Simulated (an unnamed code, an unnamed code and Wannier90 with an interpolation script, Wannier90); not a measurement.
# G0W0 band structure of InP (F-43m)

Wanted: quasiparticle gap and band widths of InP (F-43m) over the whole zone.

Method: r2SCAN, Wannier functions and G0W0, plane waves, PAW, in the unnamed code.

Most raw output is cut from this account.

The database entry behind the starting cell differs from later determinations by our own check (0.1 to 0.3 % short, probably kX units), so it need not match the best structure at ambient conditions.

## Step 1: The structure

Symmetry: F-43m, No. 216, cubic system. The conventional cell has a = 5.861 Å, b = 5.861 Å, c = 5.861 Å, α = 90.00°, β = 90.00°, γ = 90.00°. Nearest to In lie 4 P at 2.54 Å. P has 4 In at 2.54 Å nearest. Farther neighbours are not listed.

The cell and positions come from the Crystallography Open Database and are kept as given unless a step says otherwise. The default PAW set here is soft_2. Its files were made with PBE.

## Step 2: r2SCAN bands

The cheap functional maps the bands first; the places of the edges decide which points the dearer methods must see.

This step: DFT, r2SCAN, plane waves, PAW.

Input file input.yaml:

```yaml
crystal:
  lattice:
    - [0.0, 2.9305, 2.9305]
    - [2.9305, 0.0, 2.9305]
    - [2.9305, 2.9305, 0.0]
  atoms:
    - { symbol: In, position: [0.0, 0.0, 0.0] }
    - { symbol: P, position: [0.75, 0.75, 0.75] }
kpoints:
  mp_grid: { grid: [8, 8, 8] }
  band_path:
    path:
      - [[0.0, 0.0, 0.0], [-0.5, -0.5, 0.0], [-0.375, -0.375, 0.25]]
      - [[-0.375, 0.0, 0.375], [0.0, 0.0, 0.0], [0.0, 0.0, 0.5], [-0.5, -0.25, 0.25], [-0.5, -0.5, 0.0]]
    npoints: 10
hamiltonian:
  xc: r2scan
scf:
  occupations: { method: fermi_dirac, width: 0.02 }
  n_extra_bands: 30
output:
  eigenvalues: true
  fatbands: true
  write_density: true
  write_potential: true
  elf: true
  volumetric_format: npy
```

Command:

```sh
> dft run input.yaml --threads 12 --pin off --max-ram 22118MiB --backend cpu --events-out ev --progress --plain --runs-dir out
```

It took 3.3 s on 12 threads of Arm Neoverse V2, shared host; peak memory 0.62 GiB.

Numbers from this step:

```
filled bands         : 9
gap                  : 1.165 eV
valence top at       : Γ
conduction bottom at : Γ
least direct gap     : 1.165 eV
```

The gap is direct, at Γ.

The electronic bands at the labelled points (eV, zero at the top of the highest nominally filled band):

| point | band 6 | band 7 | band 8 | band 9 | band 10 | band 11 | band 12 | band 13 |
| --- | --- | --- | --- | --- | --- | --- | --- | --- |
| Γ | -12.00 | 0.00 | 0.00 | 0.00 | 1.16 | 4.43 | 4.43 | 4.43 |
| halfway | -11.05 | -3.35 | -1.46 | -1.46 | 2.76 | 3.50 | 6.83 | 6.83 |
| X | -9.52 | -5.88 | -2.41 | -2.41 | 2.01 | 2.54 | 9.88 | 10.29 |
| halfway | -9.50 | -5.83 | -2.84 | -2.31 | 2.29 | 3.16 | 8.98 | 9.28 |
| U | -9.53 | -5.72 | -3.42 | -2.01 | 2.64 | 4.75 | 8.00 | 8.02 |
| jump to K | -9.53 | -5.72 | -3.42 | -2.01 | 2.64 | 4.75 | 8.00 | 8.02 |
| halfway | -10.96 | -3.85 | -2.06 | -0.59 | 3.23 | 5.07 | 5.36 | 5.58 |
| Γ | -12.00 | 0.00 | 0.00 | 0.00 | 1.16 | 4.43 | 4.43 | 4.43 |
| halfway | -11.29 | -3.49 | -0.58 | -0.58 | 2.17 | 5.15 | 5.15 | 5.75 |
| L | -10.20 | -5.88 | -1.01 | -1.01 | 1.86 | 5.15 | 5.15 | 7.55 |
| halfway | -9.87 | -5.67 | -2.76 | -1.69 | 3.54 | 4.49 | 6.30 | 7.69 |
| W | -9.44 | -5.71 | -3.06 | -3.00 | 4.58 | 4.79 | 6.04 | 6.58 |
| halfway | -9.48 | -5.80 | -2.75 | -2.73 | 2.95 | 3.41 | 8.19 | 8.26 |
| X | -9.52 | -5.88 | -2.41 | -2.41 | 2.01 | 2.54 | 9.88 | 10.29 |

Electrostatic potential energy in the ac plane of a cell with a along [110], b along [-110] and c along [001] of the cube at fractional y = 0.000, with atoms of In and P within 0.2 Å of it. With pseudopotentials it is smooth inside the atoms' cores, unlike the true potential.

Ten even steps from '_' (-49 eV) to '@' (11 eV), each cell a mean:
```
::::++%%@@@@@@@@%%++::::::--##@@@@@@@@@@##--::
--==##@@@@@@@@@@@@##==----**%%@@@@@@@@@@%%++--
####%%@@@@@@@@@@@@%%######%%@@@@@@@@@@@@@@%%##
@@@@@@@@@@@@@@@@@@@@@@@@@@@@@@@@@@@@@@@@@@@@@@
@@@@@@@@@@@@@@@@@@@@@@@@@@@@@@@@@@@@@@@@@@@@@@
@@@@@@@@@@@@@@@@@@@@@@@@@@@@@@@@@@@@@@@@@@@@@@
@@@@@@@@@@@@@@@@@@@@@@@@@@@@@@@@@@@@@@@@@@@@@@
@@@@@@@@@@@@@@@@@@@@@@@@@@@@@@@@@@@@@@@@@@@@@@
@@@@@@@@@@@@@@@@@@@@@@@@@@@@@@@@@@@@@@@@@@@@@@
@@@@@@@@%%****%%@@@@@@@@@@@@@@%%##**##%%@@@@@@
@@@@@@%%==....==%%@@@@@@@@@@@@**::__::**@@@@@@
@@@@@@##..____..##@@@@@@@@@@%%==______==%%@@@@
%%%%@@##::____::##@@%%%%%%@@%%++______++%%@@%%
++**%%%%**----**%%%%**++++##%%##==::==##%%##++
::--**%%%%%%%%%%%%**--::::==##%%%%%%%%%%##==::
::::++%%@@@@@@@@%%++::::::--##@@@@@@@@@@##--::
```
Columns run along a (8.3 Å; values clipped at the 3rd and 97th percentile), rows up along c (5.9 Å), edges of the conventional cell, whose origin can differ from the input's. Atoms in or near the plane, at fractional coordinates: In at (0.50, 0.00), In at (0.00, 0.00), P at (0.75, 0.25), P at (0.25, 0.25).

Valence density in the ac plane of a cell with a along [110], b along [-110] and c along [001] of the cube at fractional y = 0.000, with atoms of In and P within 0.2 Å of it. It is the smooth field of the valence electrons, not physical close to the nuclei.

Ten steps, logarithmic in the rise over the least value, from '_' (0 e/Å³) to '@' (11 e/Å³), each cell a mean:
```
@@%%++::........::++%%@@%%**--....__....--**@@
##++--..________..--++##**==::..______..::==**
----..____________..------::..__________..::--
....________________........______________....
______________________________________________
______________________________________________
______________________________________________
________........________________......________
______..::::::::..____________..::::::..______
____..::--------::..________..::------::..____
____..------------..______..::----------::..__
....::----....----::........--==--..--==--....
::::----==::::==--::::::::::--==--::--==--::::
++==----========----==++==----==========----==
%%**==------------==##%%##++--------------++##
@@%%++::::::::::::++%%@@@@##--::::::::::--##@@
```
Columns run along a (8.3 Å), rows up along c (5.9 Å), edges of the conventional cell, whose origin can differ from the input's. Atoms in or near the plane, at fractional coordinates: In at (0.50, 0.00), In at (0.00, 0.00), P at (0.75, 0.25), P at (0.25, 0.25).

## Step 3: Overlaps and projections on 16×16×16

This step: overlaps and projections of r2SCAN states for Wannier90, plane waves, PAW.

input.yaml, the sections that differ from step 2:

```yaml
kpoints:
  mp_grid: { grid: [8, 8, 8] }
scf:
  occupations: { method: fixed }
  n_extra_bands: 30
output:
  wannier:
    kmesh: [16, 16, 16]
    projections:
      - { species: In, l: s, shell: 5 }
      - { species: In, l: p, shell: 5 }
      - { species: P, l: p, shell: 3 }
    minimise: false
    seedname: w
    disentanglement: { window: [0.79, 18.26], frozen_window: [0.79, 10.98] }
# crystal, hamiltonian: as in step 2
```

The job ended after 12 s (12 threads; peak memory 3.9 GiB).

## Step 4: Wannier functions by Wannier90 (In:5s In:5p P:3p) on 16×16×16

Localised functions give a small Hamiltonian that interpolates between mesh points at no cost.

This step: maximally localised Wannier functions from the overlaps of r2SCAN states (plane waves, PAW).

Input file w.win:

```
num_iter = 1200
conv_tol = 1.0e-8
conv_window = 5
dis_num_iter = 4000
dis_conv_tol = 1.0e-8
dis_mix_ratio = 0.7
write_hr = true
use_ws_distance = false
num_print_cycles = 50
! dft wannier90 interface
! projections by site (counted from 0) and shell: 0 5S, 0 5P, 1 3P
! states of the run's bands (counted from 1): 1-17
num_bands = 17
num_wann  = 7
dis_win_min = 0.79
dis_win_max = 18.26
dis_froz_min = 0.79
dis_froz_max = 10.98
guiding_centres = true

begin unit_cell_cart
Ang
                      0.0                   2.9305                   2.9305
                   2.9305                      0.0                   2.9305
                   2.9305                   2.9305                      0.0
end unit_cell_cart

begin atoms_frac
In                       0.0                      0.0                      0.0
P                       0.75                     0.75                     0.75
end atoms_frac

mp_grid = 16 16 16

[... the mesh's points ...]
```

Command:

```sh
> OMP_NUM_THREADS=1 mpirun -n 8 wannier90.x w > wannier90.x.log
```

Numbers from this step:

| Item | Value |
| --- | --- |
| gauge-invariant spread | 22.93 Å² |
| diagonal spread | 0.4905 Å² |
| off-diagonal spread | 5.963 Å² |
| total spread | 29.38 Å² |
| disentanglement steps | 411 |
| r.m.s. interpolation error | 7.95e-4 eV |
| r.m.s. error near the gap | 0.001050 eV |

Near the gap the model misses directly solved bands by 1.0 meV r.m.s. and by 5 meV at most in the window tested. This tests the starting bands, not the corrections carried with them.

Wannier functions, by row:

| function | x (Å) | y (Å) | z (Å) | spread (Å²) | nearest atom | distance (Å) |
| --- | --- | --- | --- | --- | --- | --- |
| 1 | 0 | 0 | 0 | 3.709 | In1 | 0 |
| 2 | 0 | 0 | 0 | 5.614 | In1 | 0 |
| 3 | 0 | 0 | 0 | 5.614 | In1 | 0 |
| 4 | 0 | 0 | 0 | 5.614 | In1 | 0 |
| 5 | 4.396 | 4.396 | 4.396 | 2.944 | P2 | 0 |
| 6 | 4.396 | 4.396 | 4.396 | 2.944 | P2 | 0 |
| 7 | 4.396 | 4.396 | 4.396 | 2.944 | P2 | 0 |

Frozen up to 4.16 eV; above it the model need not follow the bands. Electronic bands along the path, in eV, zero at the valence-band top:

| point | band 7 | band 8 | band 9 | band 10 | band 11 | band 12 | band 13 |
| --- | --- | --- | --- | --- | --- | --- | --- |
| Γ | 0.00 | 0.00 | 0.00 | 1.16 | 4.43 | 4.43 | 4.43 |
| halfway | -3.35 | -1.46 | -1.46 | 2.76 | 3.50 | 6.83 | 6.83 |
| X | -5.88 | -2.41 | -2.41 | 2.01 | 2.54 | 10.29 | 10.29 |
| halfway | -5.83 | -2.84 | -2.31 | 2.29 | 3.16 | 9.31 | 9.74 |
| U | -5.72 | -3.42 | -2.01 | 2.64 | 4.78 | 8.12 | 8.84 |
| jump to K | -5.72 | -3.42 | -2.01 | 2.64 | 4.78 | 8.12 | 8.84 |
| halfway | -3.85 | -2.06 | -0.59 | 3.23 | 5.09 | 5.43 | 5.66 |
| Γ | 0.00 | 0.00 | 0.00 | 1.16 | 4.43 | 4.43 | 4.43 |
| halfway | -3.49 | -0.58 | -0.58 | 2.17 | 5.20 | 5.20 | 5.81 |
| L | -5.88 | -1.01 | -1.01 | 1.86 | 5.28 | 5.28 | 7.66 |
| halfway | -5.67 | -2.76 | -1.69 | 3.54 | 4.55 | 6.32 | 8.08 |
| W | -5.71 | -3.06 | -3.00 | 4.58 | 4.79 | 6.04 | 8.25 |
| halfway | -5.80 | -2.75 | -2.73 | 2.95 | 3.41 | 8.19 | 9.61 |
| X | -5.88 | -2.41 | -2.41 | 2.01 | 2.54 | 10.29 | 10.29 |

The same for Kohn-Sham, solved directly:

| point | band 7 | band 8 | band 9 | band 10 | band 11 | band 12 | band 13 |
| --- | --- | --- | --- | --- | --- | --- | --- |
| Γ | 0.00 | 0.00 | 0.00 | 1.16 | 4.43 | 4.43 | 4.43 |
| X | -5.88 | -2.41 | -2.41 | 2.01 | 2.54 | 9.88 | 10.29 |
| U | -5.72 | -3.42 | -2.01 | 2.64 | 4.75 | 8.00 | 8.02 |
| K | -5.72 | -3.42 | -2.01 | 2.64 | 4.75 | 8.00 | 8.02 |
| Γ | 0.00 | 0.00 | 0.00 | 1.16 | 4.43 | 4.43 | 4.43 |
| L | -5.88 | -1.01 | -1.01 | 1.86 | 5.15 | 5.15 | 7.55 |
| W | -5.71 | -3.06 | -3.00 | 4.58 | 4.79 | 6.04 | 6.58 |
| X | -5.88 | -2.41 | -2.41 | 2.01 | 2.54 | 9.88 | 10.29 |

## Step 5: G0W0 at every point of the mesh: 8×8×8 mesh, 231 empty bands, screening to 160 eV

G0W0 replaces the xc potential by the self-energy, built once from these orbitals. Only a window of levels is corrected, while the sums run over the empty bands that the input names.

This step: G0W0 on r2SCAN, plane waves, PAW.

input.yaml, the sections that differ from step 3:

```yaml
scf:
  occupations: { method: fixed }
gw:
  n_empty_bands: 231
  ecut_chi: 160.0
  qp_bands: [v3, c2]
  screening: { model: contour_deformation }
# crystal, kpoints, hamiltonian: as in step 3
# output: removed
```

Command:

```sh
> dft run input.yaml --threads 12 --pin off --max-ram 22118MiB --backend cpu --events-out ev --progress --plain --runs-dir out
```

Run time: 10 min. Hardware: 12 threads; peak memory 2.3 GiB; 75 min of CPU time.

This step gave:

```
bands summed                                 : 240
RPA ε∞ on this mesh (eigenvalues)            : 9.629, 9.629, 9.629
plane waves in the screening matrix          : 259
q-points in the mesh                         : 512
G0W0 gap on the mesh                         : 1.497 eV
k of the valence top                         : 0, 0, 0
k of the conduction bottom                   : 0, 0, 0
starting gap on the mesh                     : 1.165 eV
Z at the valence top                         : 0.7662
Z at the conduction bottom                   : 0.7894
least direct G0W0 gap on the computed points : 1.497 eV
```

The gap on the mesh goes from 1.16 eV to 1.50 eV, a correction of +0.33 eV. Between the two edge states, bare exchange in place of the xc potential would open the gap by 4.97 eV, and correlation takes back 4.64 eV.

## Step 6: Interpolating the corrections

A script adds the corrections, carried to the Wannier functions and back, to the r2SCAN levels, along the path and on a 18×18×18 mesh.

```
G0W0 gap over the zone     : 1.497 eV
valence top at             : Γ
conduction bottom at       : Γ
starting gap over the zone : 1.165 eV
least direct G0W0 gap      : 1.497 eV
G0W0 gap on the mesh       : 1.497 eV
valence width, start       : 5.880 eV
valence width, G0W0        : 5.884 eV
gap by a rigid shift       : 1.497 eV
```

Levels solved directly plus the interpolated quasiparticle correction. Limits: finite bands, cutoff and mesh; no spin-orbit coupling. Quasiparticle bands along the path, in eV, zero at the valence-band top of each set:

| point | band 7 | band 8 | band 9 | band 10 |
| --- | --- | --- | --- | --- |
| Γ | 0.00 | 0.00 | 0.00 | 1.50 |
| halfway | -3.40 | -1.50 | -1.50 | 3.20 |
| X | -5.88 | -2.47 | -2.47 | 2.33 |
| halfway | -5.84 | -2.90 | -2.36 | 2.66 |
| U | -5.73 | -3.47 | -2.07 | 3.04 |
| jump to K | -5.73 | -3.47 | -2.07 | 3.04 |
| halfway | -3.89 | -2.12 | -0.62 | 3.73 |
| Γ | 0.00 | 0.00 | 0.00 | 1.50 |
| halfway | -3.54 | -0.60 | -0.60 | 2.60 |
| L | -5.86 | -1.04 | -1.04 | 2.28 |
| halfway | -5.67 | -2.83 | -1.74 | 4.03 |
| W | -5.72 | -3.13 | -3.06 | 5.04 |
| halfway | -5.81 | -2.81 | -2.79 | 3.31 |
| X | -5.88 | -2.47 | -2.47 | 2.33 |

The same for r2SCAN:

| point | band 7 | band 8 | band 9 | band 10 |
| --- | --- | --- | --- | --- |
| Γ | 0.00 | 0.00 | 0.00 | 1.16 |
| X | -5.88 | -2.41 | -2.41 | 2.01 |
| U | -5.72 | -3.42 | -2.01 | 2.64 |
| K | -5.72 | -3.42 | -2.01 | 2.64 |
| Γ | 0.00 | 0.00 | 0.00 | 1.16 |
| L | -5.88 | -1.01 | -1.01 | 1.86 |
| W | -5.71 | -3.06 | -3.00 | 4.58 |
| X | -5.88 | -2.41 | -2.41 | 2.01 |

Minima of the lowest conduction band, from levels solved directly at the displaced points, plus the interpolated correction; masses are left empty at degenerate points, on flat bands and where the interpolated correction rules the curvature; G0W0 masses are rough. Conduction valleys, by row:

| point | k (reciprocal lattice) | valleys in the zone | G0W0 level above the valence top (eV) | r2SCAN level above the valence top (eV) | G0W0 principal masses (m_e) | r2SCAN principal masses (m_e) |
| --- | --- | --- | --- | --- | --- | --- |
| Γ | 0.000 0.000 0.000 | 1 | 1.497 | 1.165 | 0.086 0.086 0.086 | 0.083 0.083 0.083 |
| L | -0.500 0.000 0.000 | 4 | 2.281 | 1.859 | 0.146 0.146 1.794 | 0.147 0.147 2.061 |
| X | -0.500 -0.500 0.000 | 3 | 2.334 | 2.006 | 0.227 0.227 1.303 | 0.256 0.256 2.147 |

Second differences of levels solved directly at the displaced points, plus the interpolated correction, at the quasiparticle band edges; no spin-orbit coupling; left empty where the band is flat or the interpolated correction rules the curvature. Effective masses, by row:

| carrier | point | Cartesian direction | band | r2SCAN mass (m_e) | G0W0 mass (m_e) |
| --- | --- | --- | --- | --- | --- |
| hole | Γ | 100 | 9 | 0.425 | 0.421 |
| hole | Γ | 100 | 8 | 0.425 | 0.421 |
| hole | Γ | 100 | 7 | 0.081 | 0.085 |
| hole | Γ | 010 | 9 | 0.425 | 0.421 |
| hole | Γ | 010 | 8 | 0.425 | 0.421 |
| hole | Γ | 010 | 7 | 0.081 | 0.085 |
| hole | Γ | 001 | 9 | 0.425 | 0.421 |
| hole | Γ | 001 | 8 | 0.425 | 0.421 |
| hole | Γ | 001 | 7 | 0.081 | 0.085 |
| hole | Γ | 110 | 9 | 2.514 | 2.536 |
| hole | Γ | 110 | 8 | 0.425 | 0.421 |
| hole | Γ | 110 | 7 | 0.07 | 0.073 |
| hole | Γ | 111 | 9 | 0.953 | 0.948 |
| hole | Γ | 111 | 8 | 0.953 | 0.948 |
| hole | Γ | 111 | 7 | 0.067 | 0.069 |
| electron | Γ | 100 | 10 | 0.081 | 0.085 |
| electron | Γ | 010 | 10 | 0.081 | 0.085 |
| electron | Γ | 001 | 10 | 0.081 | 0.085 |
| electron | Γ | 110 | 10 | 0.081 | 0.085 |
| electron | Γ | 111 | 10 | 0.081 | 0.085 |

Corrections by starting level (eV, on the run's own energy scale, so only their differences matter):

| start | correction |
| --- | --- |
| -5.88 | −0.43 |
| -5.50 | −0.45 |
| -4.13 | −0.48 |
| -3.06 | −0.51 |
| -2.62 | −0.51 |
| -2.04 | −0.50 |
| -1.50 | −0.49 |
| -1.06 | −0.48 |
| -0.63 | −0.47 |
| 0.00 | −0.44 |
| 0.00 | −0.44 |
| 1.86 | −0.02 |
| 2.56 | −0.04 |
| 2.92 | −0.003 |
| 3.54 | +0.05 |
| 3.91 | −0.02 |
| 4.75 | +0.05 |
| 5.43 | −0.02 |

## Step 7: r2SCAN+SOC bands, for comparison

The many-body steps leave out spin-orbit coupling, so its effect is taken from a two-component run, with twice the bands.

This step: DFT, r2SCAN with spin-orbit coupling, plane waves, PAW.

input.yaml, the sections that differ from step 5:

```yaml
kpoints:
  mp_grid: { grid: [8, 8, 8] }
  band_path:
    path:
      - [[0.0, 0.0, 0.0], [-0.5, -0.5, 0.0], [-0.375, -0.375, 0.25]]
      - [[-0.375, 0.0, 0.375], [0.0, 0.0, 0.0], [0.0, 0.0, 0.5], [-0.5, -0.25, 0.25], [-0.5, -0.5, 0.0]]
    npoints: 10
scf:
  occupations: { method: fermi_dirac, width: 0.02 }
  n_extra_bands: 8
magnetization:
  noncollinear: true
  spin_orbit: true
output:
  eigenvalues: true
# crystal, hamiltonian: as in step 5
# gw: removed
```

It took 4.5 s on 12 threads; peak memory 0.91 GiB; 43 s of CPU time.

Numbers from this step:

- filled bands: 18
- gap: 1.138 eV
- valence top at: Γ
- conduction bottom at: Γ
- least direct gap: 1.138 eV

The gap stands −0.03 eV against r2SCAN.

## Step 8: Results

```yaml
r2scan_gap: 1.17 eV
g0w0_gap_over_the_zone: 1.50 eV, direct
least_direct_g0w0_gap_in_the_model: 1.50 eV
with_the_spin_orbit_change: 1.47 eV
gw_settings: 8×8×8 mesh, 231 empty bands, screening to 160 eV
known_limits: not at the basis limit; no spin-orbit coupling
```

**Reading.** The Wannier model follows the r2SCAN bands to 1 meV r.m.s. near the gap. The G0W0 gap over the zone is 1.50 eV, direct, from Γ to Γ; on the mesh alone it is 1.50 eV, nearly the same. The valence width in the model goes from 5.88 eV to 5.88 eV. At the band edge the lightest electron mass is 0.081 m_e at the start and 0.085 m_e in G0W0; the G0W0 masses rest on corrections from the 8×8×8 mesh alone and are rough. r2SCAN+SOC gives a gap of 1.14 eV on the same path, a spin-orbit change of −0.03 eV that would bring the G0W0 gap to 1.47 eV. Bands and cutoff are finite, so the gap is not at the basis limit. The miss can reach some tenths of an eV and take either sign; the mesh is an error of its own. Beside the filled d shell of In, one-shot G0W0 from a semilocal start often leaves the gap short. Above the frozen window of the model the interpolated levels need not meet the computed ones, even at points of the mesh.

[Paths, hosts, dates, memory and timing lines, banners, echoed tables and standing remarks are left out of the program output.]

[Logs are printed without paths, hosts, clocks, repeated set-up lines and the standing remarks that a program may print on its own settings, such as how far it seeks lower states.]

[Runs of the session that timed out or met a known fault of the program may be left out.]

[Hosts, paths, dates, database ids (printed as entryN), source tags and the programs' standing remarks are cut or masked in the printed files.]
